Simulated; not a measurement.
Planning a run of the program on WSe2 (layers cut from the bulk crystal). The input:

```yaml
crystal:
  lattice:
    - [3.2337893724, 0.0, 0.0]
    - [-1.6168946862, 2.800543747, 0.0]
    - [0.0, 0.0, 54.8]
  atoms:
    - { symbol: Se, position: [0.3333333333, 0.6666666667, 0.3559884775] }
    - { symbol: W, position: [0.6666666667, 0.3333333333, 0.3866714842] }
    - { symbol: Se, position: [0.3333333333, 0.6666666667, 0.4173668767] }
    - { symbol: Se, position: [0.6666666667, 0.3333333333, 0.4693430122] }
    - { symbol: W, position: [0.3333333333, 0.6666666667, 0.5] }
    - { symbol: Se, position: [0.6666666667, 0.3333333333, 0.5306569878] }
    - { symbol: Se, position: [0.3333333333, 0.6666666667, 0.5826331233] }
    - { symbol: W, position: [0.6666666667, 0.3333333333, 0.6133285158] }
    - { symbol: Se, position: [0.3333333333, 0.6666666667, 0.6440115225] }
  periodic: [true, true, false]
kpoints:
  mp_grid: { grid: [6, 6, 1] }
  band_path:
    path:
      - [0, 0, 0]
      - [0.5, 0, 0]
      - [0.3333333333333, 0.3333333333333, 0]
      - [0, 0, 0]
    npoints: 10
hamiltonian:
  xc: pbesol
  pseudopotentials: { kind: paw, paw: { folder: soft_1 }, xc_functional: pbe }
scf:
  occupations: { method: fermi_dirac, width: 0.02 }
  n_extra_bands: 7
output:
  eigenvalues: true
  forces: true
  stress: true
  write_density: true
  write_potential: true
  elf: true
  volumetric_format: npy
```

```sh
dft run input.yaml --threads 2 --pin off --max-ram 92160MiB --backend cuda --events-out ev --progress --plain --runs-dir out --devices 1 --max-vram 13GiB
```

Q: How long will it take on 1 × NVIDIA H100 80GB HBM3 (shared by 6 runs) with 2 threads of AMD EPYC 7R13 (Zen 3), shared host, and how much memory?

It took 16 s; on shared hardware allow 8 s to 32 s. Peak host memory was 1.2 GiB. The sizes that set the cost: 9891 plane waves a state, 7 irreducible k points and 12 SCF cycles.

[Paths, hosts, dates, memory and timing lines, banners, echoed tables and standing remarks are left out of the program output.]

[Logs are printed without paths, hosts, clocks, repeated set-up lines and the standing remarks that a program may print on its own settings, such as how far it seeks lower states.]

[Runs of the session that timed out or met a known fault of the program may be left out.]

[Cells called generated may have been cut or substituted from an entry of the Crystallography Open Database or the Materials Project.]

[Hosts, paths, dates, database ids (printed as entryN), source tags and the programs' standing remarks are cut or masked in the printed files.]
